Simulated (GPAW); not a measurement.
## SnTe (Fm-3m): energy against volume by EXX+RPA

Wanted: an EXX+RPA curve for SnTe (Fm-3m), with cost and noise.

Calculated with GPAW 26.7.0; PBE and many-body steps on it, plane waves.

The database entry behind the starting cell differs from later determinations by our own check (about 0.3 % short), so it need not match the best structure at ambient conditions.

## 1. The starting structure

The structure is cubic, space group Fm-3m (No. 225). The conventional cell has a = 6.302 Å, b = 6.302 Å, c = 6.302 Å, α = 90.00°, β = 90.00°, γ = 90.00°. Nearest to Sn lie 6 Te at 3.15 Å. Te has 6 Sn at 3.15 Å nearest. Farther neighbours and most contacts between anions are not listed.

The cell and positions come from the Crystallography Open Database and are kept as given unless a step says otherwise. Spin-orbit coupling is left out unless a step names it.

## 2. Ground state

This step: GPAW 26.7.0; DFT, PBE, plane waves, PAW.

The ground-state density comes first.

Contents of run.py:

```python
import json
import numpy as np
from gpaw.mpi import world
from ase import Atoms
from gpaw import GPAW, PW, FermiDirac

atoms = Atoms(['Sn', 'Te'],
    cell=[[0.0000000000, 3.1508500000, 3.1508500000],
      [3.1508500000, 0.0000000000, 3.1508500000],
      [3.1508500000, 3.1508500000, 0.0000000000]],
    scaled_positions=[[0.0000000000, 0.0000000000, 0.0000000000],
      [0.5000000000, 0.5000000000, 0.5000000000]],
    pbc=(True, True, True))
calc = GPAW(mode=PW(450),
    xc='PBE',
    kpts={'size': (6, 6, 6), 'gamma': True},
    occupations=FermiDirac(0.001),
    nbands=-7,
    convergence={'density': 1e-6, 'bands': -3},
    maxiter=100,
    txt='gs.txt')
atoms.calc = calc
res = {'energy': atoms.get_potential_energy()}
kpts = calc.get_ibz_k_points()
res['kpts'] = kpts
res['eigenvalues'] = [calc.get_eigenvalues(kpt=k) for k in range(len(kpts))]
res['n_electrons'] = calc.get_number_of_electrons()
calc.write('gs.gpw')

if world.rank == 0:
    with open('result.json', 'w') as f:
        json.dump(res, f, default=lambda x: x.tolist())
```

Command:

```sh
mpirun -n 8 gpaw python run.py
```

Numbers of over 12 decimals in the logs are rounded to 6 here.

What it wrote:

```text
__  _  _
 | _ |_)|_||  |
 |__||  | ||/\| - 26.7.0

Input parameters:
  mode=PW(ecut=450.000000),
  convergence={'density': 1e-06, 'bands': -3},
  kpts=MonkhorstPack(size=(6, 6, 6), gamma=True),
  maxiter=100,
  nbands=-7,
  occupations=Occupations(name='fermi-dirac', width=0.001, fixmagmom=False),
  xc=XC(name='PBE')
  [... matrices ...]
Diagonalizing LCAO Hamiltonian
Converting LCAO to pw mode

                 Te

       Sn

Atoms  # Å, Bohr magnetons
|   | symbol |        x |        y |        z |    initial magnetic moments |
| 0 |     Sn | 0.000000 | 0.000000 | 0.000000 | ( 0.0000,  0.0000,  0.0000) |
| 1 |     Te | 3.150850 | 3.150850 | 3.150850 | ( 0.0000,  0.0000,  0.0000) |

Unit cell  # Å
| periodic |        x |        y |        z |  lengths |    angles |
|      yes | 0.000000 | 3.150850 | 3.150850 | 4.455975 | 60.000000 |
|      yes | 3.150850 | 0.000000 | 3.150850 | 4.455975 | 60.000000 |
|      yes | 3.150850 | 3.150850 | 0.000000 | 4.455975 | 60.000000 |

Number of symmetries: 48
Symmetry operations  # r_c * U_cc + t_c -> r_c
|    | kind |            matrix            |
|  0 |  σ   |  1, 0, 0,  1, 0,-1,  1,-1, 0 |
|  1 |  C2  |  1, 0, 0,  1,-1, 0,  1, 0,-1 |
|  2 |  E   |  1, 0, 0,  0, 1, 0,  0, 0, 1 |
|  3 |  σ   |  1, 0, 0,  0, 0, 1,  0, 1, 0 |
|  4 |  C4  |  1, 0,-1,  1, 0, 0,  1,-1, 0 |
|  5 |  S6  |  1, 0,-1,  1,-1, 0,  1, 0, 0 |
|  6 |  σ   |  1, 0,-1,  0, 1,-1,  0, 0,-1 |
|  7 |  C3  |  1, 0,-1,  0, 0,-1,  0, 1,-1 |
|  8 |  S6  |  1,-1, 0,  1, 0, 0,  1, 0,-1 |
|  9 |  C4  |  1,-1, 0,  1, 0,-1,  1, 0, 0 |
| 10 |  C3  |  1,-1, 0,  0,-1, 1,  0,-1, 0 |
| 11 |  σ   |  1,-1, 0,  0,-1, 0,  0,-1, 1 |
| 12 |  σ   |  0, 1, 0,  1, 0, 0,  0, 0, 1 |
| 13 |  C4  |  0, 1, 0,  0, 1,-1, -1, 1, 0 |
| 14 |  C3  |  0, 1, 0,  0, 0, 1,  1, 0, 0 |
| 15 |  S6  |  0, 1, 0, -1, 1, 0,  0, 1,-1 |
| 16 |  C2  |  0, 1,-1,  1, 0,-1,  0, 0,-1 |
| 17 |  σ   |  0, 1,-1,  0, 1, 0, -1, 1, 0 |
| 18 |  S4  |  0, 1,-1,  0, 0,-1,  1, 0,-1 |
| 19 |  C4  |  0, 1,-1, -1, 1, 0,  0, 1, 0 |
| 20 |  C3  |  0, 0, 1,  1, 0, 0,  0, 1, 0 |
| 21 |  σ   |  0, 0, 1,  0, 1, 0,  1, 0, 0 |
| 22 |  S6  |  0, 0, 1,  0,-1, 1, -1, 0, 1 |
| 23 |  C4  |  0, 0, 1, -1, 0, 1,  0,-1, 1 |
| 24 |  S4  |  0, 0,-1,  1, 0,-1,  0, 1,-1 |
| 25 |  C3  |  0, 0,-1,  0, 1,-1,  1, 0,-1 |
| 26 |  C2  |  0, 0,-1,  0,-1, 0, -1, 0, 0 |
| 27 |  S6  |  0, 0,-1, -1, 0, 0,  0,-1, 0 |
| 28 |  S4  |  0,-1, 1,  1,-1, 0,  0,-1, 0 |
| 29 |  C4  |  0,-1, 1,  0, 0, 1, -1, 0, 1 |
| 30 |  C2  |  0,-1, 1,  0,-1, 0,  1,-1, 0 |
| 31 |  σ   |  0,-1, 1, -1, 0, 1,  0, 0, 1 |
| 32 |  C3  |  0,-1, 0,  1,-1, 0,  0,-1, 1 |
| 33 |  S6  |  0,-1, 0,  0, 0,-1, -1, 0, 0 |
| 34 |  S4  |  0,-1, 0,  0,-1, 1,  1,-1, 0 |
| 35 |  C2  |  0,-1, 0, -1, 0, 0,  0, 0,-1 |
[...]
|    s |        |      16.674 |    1.201 |
    |    p |        |      23.515 |    1.270 |
    |    d |        |       1.367 |    1.185 |

    Using partial waves for Sn as LCAO basis

  Te:
    name:    Tellurium
    Z:       52.0
    valence: 6
    core:    46
    charge:  0.0  # [|e|]
    compensation charges:
      type: gauss
      rc: 0.36  # [Å]
      lmax: 2
    cutoffs:
      filter: 2.09  # [Å]
      core: 3.17  # [Å]
    projectors
    | kind |    occ | energy [eV] | rcut [Å] |
    |   5s |  2.000 |     -15.089 |    1.180 |
    |   5p |  4.000 |      -5.955 |    1.196 |
    |    s |        |      12.123 |    1.180 |
    |    p |        |      21.256 |    1.196 |
    |    d |        |       0.000 |    1.238 |

    Using partial waves for Te as LCAO basis

Reference energy: -352801.376741  # eV

eigensolver:
  PPCG
  Converge bands: -3
  niter=2

density mixing:
  MSR1-Mixer
  Pratt-step length: 0.05
  Maximum mixing coefficient: 0.75
  Old densities: 10
  SVD Regularization: 0.005
  Good broyden scale: 1.0
  Trust region scale: 1.0
  Backstep threshold: 4.0
  History deletion threshold: 6.0
  Fourier metric: weight=20.0, sigma=0.015

occupation numbers:
  Fermi-Dirac:
    width: 0.0010  # eV

poisson solver:
  ecut: 3600.000000  # eV

xc functional:
  name: PBE with 2 nearest neighbor stencil

Initialization done in: 0.874 s

convergence criteria:
- Maximum integral of absolute [dens]ity change: 1e-06 electrons / valence electron
- Maximum [total energy] change in last 3 cyles: 0.0005 eV / valence electron
- Maximum integral of absolute [eigenst]ate change: 4e-08 eV^2 / valence electron
maximum number of iterations: 100

SCF iterations
|iter     |     time |      energy | eigst |  dens |
|iter:   1|  |   -7.804574 | +1.90 |       |
|iter:   2|  |   -7.798788 | -0.15 | -1.48 |
|iter:   3|  |   -7.767900 | -1.98 | -1.52 |
|iter:   4|  |   -7.769271 | -3.79 | -2.10 |
|iter:   5|  |   -7.769503c| -4.53 | -2.59 |
|iter:   6|  |   -7.769511c| -6.05 | -3.31 |
|iter:   7|  |   -7.769512c| -7.32 | -4.15 |
|iter:   8|  |   -7.769512c| -7.40 | -4.71 |
|iter:   9|  |   -7.769512c| -7.94c| -5.69 |
|iter:  10|  |   -7.769512c| -8.46c| -6.36c|

Converged in 10 steps
SCF loop duration: 1.233 s (0.123 s/step)
Energy contributions relative to reference atoms: (reference = -352801.376741)
  [... matrices ...]
Energy contributions:
  Kinetic:          15.137097
  Coulomb:         -15.196337
  Zero:              0.183609
  External:          0.000000
  Xc:               -7.893881
  Entropy:          -0.000000
  Spinorbit:         0.000000
  ----------------------------
  Free energy:      -7.769512
  Extrapolated:     -7.769512

dipole moment: (-21.371136, -21.371136, -21.371136)  # |e|*Ang

Fermi level: 6.505
Eigenvalues  # (at kpt = [0.000, 0.000, 0.000])
| band index |      eig [eV] | occ [0-2] |
|          0 |       -15.437 |     2.000 |
|        ... |               |           |
|          2 |       -15.430 |     2.000 |
|          3 |       -15.430 |     2.000 |
[...]
|         15 |        11.236 |     0.000 |
|         16 |        13.375 |     0.000 |

Gap: 0.105 eV
Transition (v -> c):
  (s=0, k=15, n=9, [0.50, 0.50, 0.50]) -> (s=0, k=15, n=10, [0.50, 0.50, 0.50])
No difference between direct/indirect transitions
# Writing to gs.gpw (mode='')
  [... matrices ...]
```

It took 3.6 s on 8 MPI ranks of Arm Neoverse V2, shared host; peak memory 1.1 GiB; 28 s of CPU time.

Numbers from this step:

| Quantity | Value |
| --- | --- |
| total energy | -7.770 eV |
| gap | 0.1055 eV |
| k of the valence top | 0.5, 0.5, 0.5 |
| k of the conduction bottom | 0.5, 0.5, 0.5 |
| least direct gap | 0.1055 eV |

The gap is direct, at (0.500, 0.500, 0.500).

## 3. Empty states on the mesh

The sums over transitions need many empty states on a uniform mesh; this step solves for them.

run.py: that of step 2 with these lines changed.

```diff
@@ -15,10 +15,12 @@
     xc='PBE',
-    kpts={'size': (6, 6, 6), 'gamma': True},
+    kpts={'size': (4, 4, 4), 'gamma': True},
     occupations=FermiDirac(0.001),
-    nbands=-7,
-    convergence={'density': 1e-6, 'bands': -3},
-    maxiter=100,
-    txt='gs.txt')
+    convergence={'density': 1e-6},
+    parallel={'domain': 1, 'band': 1},
+    txt='nscf.txt')
 atoms.calc = calc
-res = {'energy': atoms.get_potential_energy()}
+atoms.get_potential_energy()
+calc.diagonalize_full_hamiltonian(nbands=842)
+calc.write('full.gpw', mode='all')
+res = {}
 kpts = calc.get_ibz_k_points()
@@ -27,3 +29,2 @@
 res['n_electrons'] = calc.get_number_of_electrons()
-calc.write('gs.gpw')
```

Command:

```sh
mpirun -n 8 gpaw python run.py
```

What it wrote:

```text
__  _  _
 | _ |_)|_||  |
 |__||  | ||/\| - 26.7.0

Input parameters:
  mode=PW(ecut=450.000000),
  convergence={'density': 1e-06},
  kpts=MonkhorstPack(size=(4, 4, 4), gamma=True),
  occupations=Occupations(name='fermi-dirac', width=0.001, fixmagmom=False),
  parallel={'domain': 1, 'band': 1},
  xc=XC(name='PBE')
  [... matrices ...]
Diagonalizing LCAO Hamiltonian
Converting LCAO to pw mode

                 Te

       Sn

Atoms  # Å, Bohr magnetons
|   | symbol |        x |        y |        z |    initial magnetic moments |
| 0 |     Sn | 0.000000 | 0.000000 | 0.000000 | ( 0.0000,  0.0000,  0.0000) |
| 1 |     Te | 3.150850 | 3.150850 | 3.150850 | ( 0.0000,  0.0000,  0.0000) |

Unit cell  # Å
| periodic |        x |        y |        z |  lengths |    angles |
|      yes | 0.000000 | 3.150850 | 3.150850 | 4.455975 | 60.000000 |
|      yes | 3.150850 | 0.000000 | 3.150850 | 4.455975 | 60.000000 |
|      yes | 3.150850 | 3.150850 | 0.000000 | 4.455975 | 60.000000 |

Number of symmetries: 48
Symmetry operations  # r_c * U_cc + t_c -> r_c
|    | kind |            matrix            |
|  0 |  σ   |  1, 0, 0,  1, 0,-1,  1,-1, 0 |
|  1 |  C2  |  1, 0, 0,  1,-1, 0,  1, 0,-1 |
|  2 |  E   |  1, 0, 0,  0, 1, 0,  0, 0, 1 |
|  3 |  σ   |  1, 0, 0,  0, 0, 1,  0, 1, 0 |
|  4 |  C4  |  1, 0,-1,  1, 0, 0,  1,-1, 0 |
|  5 |  S6  |  1, 0,-1,  1,-1, 0,  1, 0, 0 |
|  6 |  σ   |  1, 0,-1,  0, 1,-1,  0, 0,-1 |
|  7 |  C3  |  1, 0,-1,  0, 0,-1,  0, 1,-1 |
|  8 |  S6  |  1,-1, 0,  1, 0, 0,  1, 0,-1 |
|  9 |  C4  |  1,-1, 0,  1, 0,-1,  1, 0, 0 |
| 10 |  C3  |  1,-1, 0,  0,-1, 1,  0,-1, 0 |
| 11 |  σ   |  1,-1, 0,  0,-1, 0,  0,-1, 1 |
| 12 |  σ   |  0, 1, 0,  1, 0, 0,  0, 0, 1 |
| 13 |  C4  |  0, 1, 0,  0, 1,-1, -1, 1, 0 |
| 14 |  C3  |  0, 1, 0,  0, 0, 1,  1, 0, 0 |
| 15 |  S6  |  0, 1, 0, -1, 1, 0,  0, 1,-1 |
| 16 |  C2  |  0, 1,-1,  1, 0,-1,  0, 0,-1 |
| 17 |  σ   |  0, 1,-1,  0, 1, 0, -1, 1, 0 |
| 18 |  S4  |  0, 1,-1,  0, 0,-1,  1, 0,-1 |
| 19 |  C4  |  0, 1,-1, -1, 1, 0,  0, 1, 0 |
| 20 |  C3  |  0, 0, 1,  1, 0, 0,  0, 1, 0 |
| 21 |  σ   |  0, 0, 1,  0, 1, 0,  1, 0, 0 |
| 22 |  S6  |  0, 0, 1,  0,-1, 1, -1, 0, 1 |
| 23 |  C4  |  0, 0, 1, -1, 0, 1,  0,-1, 1 |
| 24 |  S4  |  0, 0,-1,  1, 0,-1,  0, 1,-1 |
| 25 |  C3  |  0, 0,-1,  0, 1,-1,  1, 0,-1 |
| 26 |  C2  |  0, 0,-1,  0,-1, 0, -1, 0, 0 |
| 27 |  S6  |  0, 0,-1, -1, 0, 0,  0,-1, 0 |
| 28 |  S4  |  0,-1, 1,  1,-1, 0,  0,-1, 0 |
| 29 |  C4  |  0,-1, 1,  0, 0, 1, -1, 0, 1 |
| 30 |  C2  |  0,-1, 1,  0,-1, 0,  1,-1, 0 |
| 31 |  σ   |  0,-1, 1, -1, 0, 1,  0, 0, 1 |
| 32 |  C3  |  0,-1, 0,  1,-1, 0,  0,-1, 1 |
| 33 |  S6  |  0,-1, 0,  0, 0,-1, -1, 0, 0 |
| 34 |  S4  |  0,-1, 0,  0,-1, 1,  1,-1, 0 |
| 35 |  C2  |  0,-1, 0, -1, 0, 0,  0, 0,-1 |
| 36 |  C2  | -1, 1, 0,  0, 1, 0,  0, 1,-1 |
[...]
|    s |        |      16.674 |    1.201 |
    |    p |        |      23.515 |    1.270 |
    |    d |        |       1.367 |    1.185 |

    Using partial waves for Sn as LCAO basis

  Te:
    name:    Tellurium
    Z:       52.0
    valence: 6
    core:    46
    charge:  0.0  # [|e|]
    compensation charges:
      type: gauss
      rc: 0.36  # [Å]
      lmax: 2
    cutoffs:
      filter: 2.09  # [Å]
      core: 3.17  # [Å]
    projectors
    | kind |    occ | energy [eV] | rcut [Å] |
    |   5s |  2.000 |     -15.089 |    1.180 |
    |   5p |  4.000 |      -5.955 |    1.196 |
    |    s |        |      12.123 |    1.180 |
    |    p |        |      21.256 |    1.196 |
    |    d |        |       0.000 |    1.238 |

    Using partial waves for Te as LCAO basis

Reference energy: -352801.376741  # eV

eigensolver:
  PPCG
  Converge bands: occupied
  niter=2

density mixing:
  MSR1-Mixer
  Pratt-step length: 0.05
  Maximum mixing coefficient: 0.75
  Old densities: 10
  SVD Regularization: 0.005
  Good broyden scale: 1.0
  Trust region scale: 1.0
  Backstep threshold: 4.0
  History deletion threshold: 6.0
  Fourier metric: weight=20.0, sigma=0.015

occupation numbers:
  Fermi-Dirac:
    width: 0.0010  # eV

poisson solver:
  ecut: 3600.000000  # eV

xc functional:
  name: PBE with 2 nearest neighbor stencil

Initialization done in: 0.856 s

convergence criteria:
- Maximum integral of absolute [dens]ity change: 1e-06 electrons / valence electron
- Maximum [total energy] change in last 3 cyles: 0.0005 eV / valence electron
- Maximum integral of absolute [eigenst]ate change: 4e-08 eV^2 / valence electron
maximum number of iterations: 333

SCF iterations
|iter     |     time |      energy | eigst |  dens |
|iter:   1|  |   -7.803314 | -0.06 |       |
|iter:   2|  |   -7.799400 | -2.14 | -1.51 |
|iter:   3|  |   -7.769198 | -2.50 | -1.55 |
|iter:   4|  |   -7.770248 | -3.92 | -2.07 |
|iter:   5|  |   -7.770492c| -4.66 | -2.54 |
|iter:   6|  |   -7.770504c| -5.95 | -3.24 |
|iter:   7|  |   -7.770504c| -7.24 | -4.10 |
|iter:   8|  |   -7.770504c| -7.76c| -4.67 |
|iter:   9|  |   -7.770504c| -8.21c| -5.51 |
|iter:  10|  |   -7.770504c| -8.80c| -6.30c|

Converged in 10 steps
SCF loop duration: 0.837 s (0.084 s/step)
Energy contributions relative to reference atoms: (reference = -352801.376741)
  [... matrices ...]
Energy contributions:
  Kinetic:          14.089576
  Coulomb:         -14.303250
  Zero:              0.174299
  External:          0.000000
  Xc:               -7.731129
  Entropy:          -0.000000
  Spinorbit:         0.000000
  ----------------------------
  Free energy:      -7.770504
  Extrapolated:     -7.770504

dipole moment: (-21.345173, -21.345173, -21.345173)  # |e|*Ang

Fermi level: 6.505
Eigenvalues  # (at kpt = [0.000, 0.000, 0.000])
| band index |      eig [eV] | occ [0-2] |
|          0 |       -15.477 |     2.000 |
|        ... |               |           |
|          2 |       -15.469 |     2.000 |
|          3 |       -15.469 |     2.000 |
[...]
|         11 |         9.785 |     0.000 |
|         12 |         9.785 |     0.000 |

Gap: 0.104 eV
Transition (v -> c):
  (s=0, k=7, n=9, [0.50, 0.50, 0.50]) -> (s=0, k=7, n=10, [0.50, 0.50, 0.50])
No difference between direct/indirect transitions
Matrix size: 1363x1363
# Writing to full.gpw (mode='all')
  [... matrices ...]
```

Wall time 6.7 s (8 MPI ranks); peak memory 2.2 GiB.

Numbers from this step:

- gap: 0.1036 eV
- k of the valence top: 0.5, 0.5, 0.5
- k of the conduction bottom: 0.5, 0.5, 0.5
- least direct gap: 0.1036 eV
- k points computed: 8
- lowest point of the top converged band, above the valence top: 306.7049 eV

On this mesh the gap is 0.104 eV.

## 4. EXX and RPA energies

The RPA correlation energy is summed at several response cutoffs, since it converges slowly from above.

This step: EXX+RPA on PBE, plane waves, PAW.

Contents of run.py:

```python
import json
import numpy as np
from gpaw.mpi import world
from gpaw.hybrids.energy import non_self_consistent_energy
from gpaw.xc.rpa import RPACorrelation

exx = non_self_consistent_energy('full.gpw', 'EXX')
ecut = [180.0, 210.0, 240.0, 270.0, 300.0]
rpa = RPACorrelation('full.gpw', ecut=ecut, nfrequencies=12, skip_gamma=False, txt='rpa.txt')
res = {'exx_terms': exx, 'ec': rpa.calculate()}

if world.rank == 0:
    with open('result.json', 'w') as f:
        json.dump(res, f, default=lambda x: x.tolist())
```

Command:

```sh
mpirun -n 8 gpaw python run.py
```

What it wrote:

```text
----------------------------------------------------------
Non-self-consistent RPA correlation energy
----------------------------------------------------------

Atoms                          : SnTe
Ground state XC functional     : PBE
Valence electrons              : 20
Number of bands                : 842
Number of spins                : 1
Number of k-points             : 64
Number of irreducible k-points : 8
Number of irreducible q-points : 8

    q: [0.0000 0.0000 0.0000] - weight: 0.016
    q: [0.2500 0.2500 0.0000] - weight: 0.094
    q: [0.2500 0.2500 0.2500] - weight: 0.125
[...]
q: [0.5000 0.5000 0.2500] - weight: 0.375
    q: [0.5000 0.5000 0.5000] - weight: 0.062

----------------------------------------------------------
----------------------------------------------------------

Analytical coupling constant integration

Frequencies
    Gauss-Legendre integration with 12 frequency points
    Transformed from [0,oo] to [0,1] using e^[-aw^(1/B)]
    Highest frequency point at 800.0 eV and B=2.0

Parallelization
    Total number of CPUs          : 8
    G-vector decomposition        : 1
    K-point/band decomposition    : 8

Response function bands : Equal to number of plane waves
Plane wave cutoffs (eV) : 180.000 210.000 240.000 270.000 300.000
No Coulomb truncation

# 0
q = [0.000 0.000 0.000]
E_cut = 180 eV / Bands = 331:
E_c(q) = -63.208 eV
E_cut = 210 eV / Bands = 411:
E_c(q) = -63.468 eV
E_cut = 240 eV / Bands = 531:
E_c(q) = -63.734 eV
[...]
# 1
q = [0.250 0.250 0.000]
[...]
# 2
q = [0.250 0.250 0.250]
[...]
# 6
q = [0.500 0.500 0.250]
[...]
# 7
q = [0.500 0.500 0.500]
[...]
E_cut = 270 eV / Bands = 628:
E_c(q) = -17.965 eV
E_cut = 300 eV / Bands = 754:
E_c(q) = -18.096 eV

==========================================================

Total correlation energy:
   180:   -18.1107 eV
   210:   -18.3769 eV
   240:   -18.5793 eV
   270:   -18.7319 eV
   300:   -18.8448 eV

Extrapolated energies:
   180 - 210:  -19.400 eV
   210 - 240:  -19.492 eV
   240 - 270:  -19.521 eV
   270 - 300:  -19.504 eV
```

Elapsed: 7.9 min, on 8 MPI ranks; peak memory 4.1 GiB.

Numbers from this step:

| Property | Result |
| --- | --- |
| EXX total energy | 114.6347 eV |
| DFT energy on this mesh | -7.771 eV |
| RPA correlation, extrapolated | -19.51 eV |
| EXX+RPA energy | 95.1281 eV |

Extrapolated over the last four rungs as cutoff^-3/2; the ladder scales with the cell. RPA ladder, by row:

```csv
response cutoff (eV),correlation energy (eV)
180,-18.11
210,-18.38
240,-18.58
270,-18.73
300,-18.84
```

[end of part 1 of 2]

[Paths, hosts, dates, memory and timing lines, banners, echoed tables and standing remarks are left out of the program output.]

[Logs are printed without paths, hosts, clocks, repeated set-up lines and the standing remarks that a program may print on its own settings, such as how far it seeks lower states.]

[Runs of the session that timed out or met a known fault of the program may be left out.]

[Hosts, paths, dates, database ids (printed as entryN), source tags and the programs' standing remarks are cut or masked in the printed files.]
